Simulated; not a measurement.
# MgH2 (Fm-3m): the cell at rest

Wanted: the relaxed cell of MgH2 (Fm-3m).

Program: an electronic-structure code. Level of theory: DFT PBEsol, scalar-relativistic, plane waves, norm-conserving pseudopotentials. Results are calculated unless marked as measured.

## (1) The starting structure

It takes space group Fm-3m (No. 225, cubic). Conventional cell: a = 4.762 Å, b = 4.762 Å, c = 4.762 Å, α = 90.00°, β = 90.00°, γ = 90.00°. Nearest to Mg lie 8 H at 2.06 Å. H has 4 Mg at 2.06 Å nearest. Farther neighbours are not listed.

## (2) Probe on a coarse mesh

First a cheap look: the gap decides the mesh and the occupations, the pressure tells how far the cell has to move.

Input file input.yaml:

```yaml
crystal:
  lattice:
    - [0.0, 2.3810671667, 2.3810671667]
    - [2.3810671667, 0.0, 2.3810671667]
    - [2.3810671667, 2.3810671667, 0.0]
  atoms:
    - { symbol: Mg, position: [0.0, 0.0, 0.0] }
    - { symbol: H, position: [0.75, 0.75, 0.75] }
    - { symbol: H, position: [0.25, 0.25, 0.25] }
kpoints:
  mp_grid: { grid: [6, 6, 6] }
hamiltonian:
  xc: pbesol
  pseudopotentials: { kind: nc }
scf:
  occupations: { method: gaussian, width: 0.1 }
output:
  forces: true
  stress: true
  eigenvalues: true
```

The run is started by

```bash
dft run input.yaml --threads 4 --pin off --max-ram 7168MiB --backend cpu --events-out ev --progress --plain --runs-dir out
```

Numbers of over 12 decimals in the logs are rounded to 6 here.

The program printed:

```text
Engine: dft, aarch64-unknown-linux-gnu
Pseudopotentials: kind: nc
Pseudopotential: Mg, nc, valence charge 10, recommended cutoff 1142.878222 eV (normal), Mg.nc.paw (PseudoDojo's, or run here from an input of PseudoDojo's: the run reads no file of this project's for it)
[...]
k-point 1: bands = ["-70.5789", "-37.5218", "-37.5178", "-37.5178", "-3.8618", "5.5504", "13.1832", "14.3301", "14.3301", "16.4711"]
  k-point 2: bands = ["-70.5782", "-37.5313", "-37.5192", "-37.5192", "-2.3722", "2.8542", "12.1683", "14.0262", "14.0262", "14.1742"]
  k-point 15: bands = ["-70.5774", "-37.5327", "-37.5269", "-37.5241", "0.5236", "2.0937", "5.8121", "7.9535", "12.8024", "16.8132"]
[key lines of the parts left out:]
SCF converged after 6 iterations
Free energy (F): -1645.334827 eV
Fermi energy:    5.611771 eV
P = ⅓ Tr σ = -0.9806 GPa (-9.806 kbar)
```

The job ended after 0.31 s (4 threads of Arm Neoverse V2, shared host; peak memory 0.26 GiB; 0.98 s of CPU time).

Numbers from this step:

* pressure: -0.9806 GPa
* volume per atom: 9.000 Å³
* gap on the k-mesh: 0 eV

The coarse mesh shows no gap and a pressure of -1.0 GPa.

## (3) Relaxation

The cell and atoms are relaxed, since residual forces and stress would shift the frequencies.

Changes to input.yaml since step 2:

```diff
@@ -10,3 +10,3 @@
 kpoints:
-  mp_grid: { grid: [6, 6, 6] }
+  mp_grid: { grid: [14, 14, 14] }
 hamiltonian:
@@ -20 +20,6 @@
   eigenvalues: true
+relax:
+  adjacent_minimum: "off"
+  f_tol: 0.005
+  max_steps: 80
+  cell: { stress_tol: 0.05 }
```

The program printed:

```text
[...]
Crystal: 3 atoms, lattice volume = 26.999 Å³
Basis set: ecut = 1142.878222 eV, 2421 PW (Γ), exchange–correlation on 80×80×80 points (8 copies of the dense FFT grid, shifted against one another)
Bands: 10, of which v1, the nominal top of the filled ones, is band 6 counted from 1 (5 counted from 0)
Symmetry: 48 space group operations
[...]
k-points: 104 of 2744
[...]
SCF iter   1: F=—  HF=-1645.901714 eV  |F-HF|=—  |Δ(HF+E_count)|=         —  Δρ=8.26e-2  dr2=1.60e0  ethr=3.10e-3  ⟨swp⟩=5.7  Hψ=7300  notcnv=0
[...]
SCF iter   6: F=-1645.343828 eV  HF=-1645.343828 eV  |F-HF|=1.71e-9  |Δ(HF+E_count)|=   3.19e-8  Δρ=9.05e-6  dr2=1.17e-8  ethr=8.33e-10  ⟨swp⟩=5.8  Hψ=6034  notcnv=0
SCF 1 converged in 6 iterations: F = -1645.343828 eV  dr2 = 1.17e-8
relax step   1: F+E_penalty+E_count = -1645.34382812 eV  Δ(F+E_penalty+E_count) = +0.000e0 eV  max|allowed force component| = 7.529e-21 eV/Å  Δτ_max = 0.0000 Å  P = -1.187 GPa  Ω = 26.999 Å³  (6 SCF iters, dr2 threshold 1.00e-7 eV, accepted)
Crystal: 3 atoms, lattice volume = 26.347 Å³
Basis set: ecut = 1142.878222 eV, 2277 PW (Γ), exchange–correlation on 80×80×80 points (8 copies of the dense FFT grid, shifted against one another)
[...]
iter 1 solved again at ethr=9.34e-6 eV; its pass at ethr=3.10e-3 eV (dr2=1.12e-3 eV) is discarded
[...]
SCF iter   4: F=-1645.345826 eV  HF=-1645.345826 eV  |F-HF|=1.27e-9  |Δ(HF+E_count)|=   4.72e-7  Δρ=6.46e-6  dr2=1.15e-8  ethr=2.50e-9  ⟨swp⟩=6.8  Hψ=5664  notcnv=0
SCF 2 converged in 4 iterations: F = -1645.345826 eV  dr2 = 1.15e-8
relax step   2: F+E_penalty+E_count = -1645.34582598 eV  Δ(F+E_penalty+E_count) = -1.998e-3 eV  max|allowed force component| = 6.325e-20 eV/Å  Δτ_max = 0.0000 Å  P = +0.277 GPa  Ω = 26.347 Å³  energy of the carried Pulay correction = +9.717e-5 eV  (4 SCF iters, dr2 threshold 3.00e-7 eV, accepted)
Crystal: 3 atoms, lattice volume = 26.468 Å³
[...]
SCF iter   3: F=-1645.345910 eV  HF=-1645.345910 eV  |F-HF|=1.20e-8  |Δ(HF+E_count)|=   8.78e-7  Δρ=1.02e-5  dr2=2.74e-8  ethr=1.60e-9  ⟨swp⟩=4.8  Hψ=5097  notcnv=0
SCF 3 converged in 3 iterations: F = -1645.345910 eV  dr2 = 2.74e-8
relax step   3: F+E_penalty+E_count = -1645.34590966 eV  Δ(F+E_penalty+E_count) = -8.368e-5 eV  max|allowed force component| = 5.195e-20 eV/Å  Δτ_max = 0.0000 Å  P = -0.006 GPa  Ω = 26.468 Å³  energy of the carried Pulay correction = +7.897e-5 eV  (3 SCF iters, dr2 threshold 1.92e-7 eV, accepted)
[...]
SCF iter   4: F=-1645.345850 eV  HF=-1645.345850 eV  |F-HF|=1.82e-12  |Δ(HF+E_count)|=  4.02e-11  Δρ=2.49e-7  dr2=8.28e-13  ethr=1.00e-12  ⟨swp⟩=6.6  Hψ=4856  notcnv=0
SCF 4 converged in 4 iterations: F = -1645.345850 eV  dr2 = 8.28e-13
relax step   4: F+E_penalty+E_count = -1645.34585006 eV  Δ(F+E_penalty+E_count) = +5.960e-5 eV  max|allowed force component| = 8.207e-20 eV/Å  Δτ_max = 0.0000 Å  P = -0.016 GPa  Ω = 26.468 Å³  stress off target by 1.63e-2 GPa  SCF on the basis re-selected at this cell (its energy is not comparable with the rows above)  (4 SCF iters)
basis re-selected at this cell: Δ(F+E_penalty+E_count) = +5.960e-5 eV, ΔP = -0.010 GPa vs the last step (what re-selecting the basis moved, of the pressure what is left beyond the Pulay correction that the steps carried, after the strain that the cell walked since its last selection, with what the two solves' SCF thresholds leave and, on support functions, any second-order correction that the steps lacked; it is no m [...]
SCF converged after 4 iterations
Free energy (F): -1645.345850 eV
[...]
Internal energy: -1645.344613 eV  (E = F + TS)
E sigma→0 (E₀):  -1645.345231 eV
Entropy (-TS):   -0.001237 eV (-0.412 meV/atom)
Fermi energy:    5.730837 eV
[...]
--- Stress (GPa, compression-positive) ---
       -0.016343       0.000000       0.000000
        0.000000      -0.016343       0.000000
        0.000000       0.000000      -0.016343
  P = ⅓ Tr σ = -0.0163 GPa (-0.163 kbar)
--- Band table (eV; the first three rows and the last of 104) ---
[...]
--- Relaxed structure (3 steps of the walk, 3 accepted, 1 SCFs on fresh bases) ---
  F+E_penalty+E_count = -1645.34585006 eV   max|allowed force component| = 8.207e-20 eV/Å   (the final SCF, on the basis selected at the relaxed cell)
  cell:  # Å, volume = 26.4680 Å³
    - [0, 2.365360, 2.365360]
    - [2.365360, 0, 2.365360]
    - [2.365360, 2.365360, 0]
  atoms:
    - { symbol: Mg, position: [0, 0, 0] }
    - { symbol: H, position: [0.750000, 0.750000, 0.750000] }
    - { symbol: H, position: [0.25, 0.25, 0.25] }
```

Wall time 5.8 s (4 threads); peak memory 0.4 GiB; 22 s of CPU time.

Step by step:

```tsv
step	energy less that of the first step (eV)	largest force component (eV/Å)	pressure (GPa)	volume (Å³)
1	0.0000	0.0000	-1.19	27.00
2	-0.0020	0.0000	0.28	26.35
3	-0.0021	0.0000	-0.01	26.47
4*	-0.0020	0.0000	-0.02	26.47
```

Relaxation steps marked * repeat the geometry before them on a plane-wave basis chosen anew for their cell, so energy and pressure can jump there.

The run keeps the 48 symmetry operations that it works with, so distortions that break them were not tested.

```tsv
conventional cell, symmetrised	before	after	change
a (Å)	4.762	4.731	-0.7 %
b (Å)	4.762	4.731	-0.7 %
c (Å)	4.762	4.731	-0.7 %
volume (Å³/atom)	9.00	8.82	-2.0 %
```

Final coordinates:

```xyz
3
Lattice="0.0000 2.3654 2.3654 2.3654 0.0000 2.3654 2.3654 2.3654 0.0000" Properties=species:S:1:pos:R:3 pbc="T T T"
Mg    0.0000    0.0000    0.0000
H     3.5480    3.5480    3.5480
H     1.1827    1.1827    1.1827
```

Numbers from this step:

- pressure: -0.01634 GPa
- volume per atom: 8.823 Å³

In this step the volume went from 9.00 to 8.82 Å³/atom.

## (4) Relaxing to small forces for the phonons

Phonons need a cell at rest on their own settings, so the relaxation is repeated with tight tolerances on forces and stress on the k mesh and occupations of the first response run.

Input file input.yaml:

```yaml
crystal:
  lattice:
    - [0.0, 2.3653602496, 2.3653602496]
    - [2.3653602496, 0.0, 2.3653602496]
    - [2.3653602496, 2.3653602496, 0.0]
  atoms:
    - { symbol: Mg, position: [0.0, 0.0, 0.0] }
    - { symbol: H, position: [0.75, 0.75, 0.75] }
    - { symbol: H, position: [0.25, 0.25, 0.25] }
kpoints:
  mp_grid: { grid: [16, 16, 16] }
hamiltonian:
  xc: pbesol
  pseudopotentials: { kind: nc }
scf:
  occupations: { method: methfessel_paxton, width: 0.15 }
output:
  forces: true
  stress: true
  eigenvalues: true
relax:
  adjacent_minimum: "off"
  f_tol: 0.001
  max_steps: 60
  cell: { stress_tol: 0.01 }
```

The program printed:

```text
[...]
Crystal: 3 atoms, lattice volume = 26.468 Å³
Basis set: ecut = 1142.878222 eV, 2277 PW (Γ), exchange–correlation on 80×80×80 points (8 copies of the dense FFT grid, shifted against one another)
Bands: 10, of which v1, the nominal top of the filled ones, is band 6 counted from 1 (5 counted from 0)
[... 1 set-up line as in the run before ...]
[...]
k-points: 145 of 4096
[...]
--- Band table (eV; the first three rows and the last of 145) ---
[...]
--- Relaxed structure (3 steps of the walk, 3 accepted, 1 SCFs on fresh bases) ---
[...]
cell:  # Å, volume = 26.4384 Å³
    - [0, 2.364477, 2.364477]
    - [2.364477, 0, 2.364477]
    - [2.364477, 2.364477, 0]
  atoms:
    - { symbol: Mg, position: [0, 0, 0] }
    - { symbol: H, position: [0.75, 0.75, 0.75] }
    - { symbol: H, position: [0.25, 0.25, 0.25] }
[key lines of the parts left out:]
SCF converged after 4 iterations
Free energy (F): -1645.344858 eV
Fermi energy:    5.747622 eV
P = ⅓ Tr σ = -0.0008 GPa (-0.008 kbar)
```

Run time: 7.8 s. Hardware: 4 threads; peak memory 0.44 GiB; 30 s of CPU time.

Little changed from the start: no atom moved by 0.005 Å and no cell edge by 0.1 %.

Numbers from this step:

```
pressure        : -8.18e-4 GPa
volume per atom : 8.813 Å³
```

The forces vanish by symmetry and the pressure is -0.001 GPa, within the tolerances set. The cell now holds 8.81 Å³/atom.

## (5) Summary of results

```json
{
 "space group after relaxation (within 0.01 Å)": "Fm-3m",
 "lattice constant a": "4.729 Å",
 "lattice constant b": "4.729 Å",
 "lattice constant c": "4.729 Å",
 "volume per atom": "8.81 Å³"
}
```

The forces vanish by symmetry and the pressure is -0.001 GPa, within the tolerances set. The cell now holds 8.81 Å³/atom. The relaxation keeps the symmetry of its start, so it says nothing on stability against lower symmetry.

[Logs are printed without paths, hosts, clocks, repeated set-up lines and the standing remarks that a program may print on its own settings, such as how far it seeks lower states.]

[Hosts, paths, dates, database ids (printed as entryN), source tags and the programs' standing remarks are cut or masked in the printed files.]
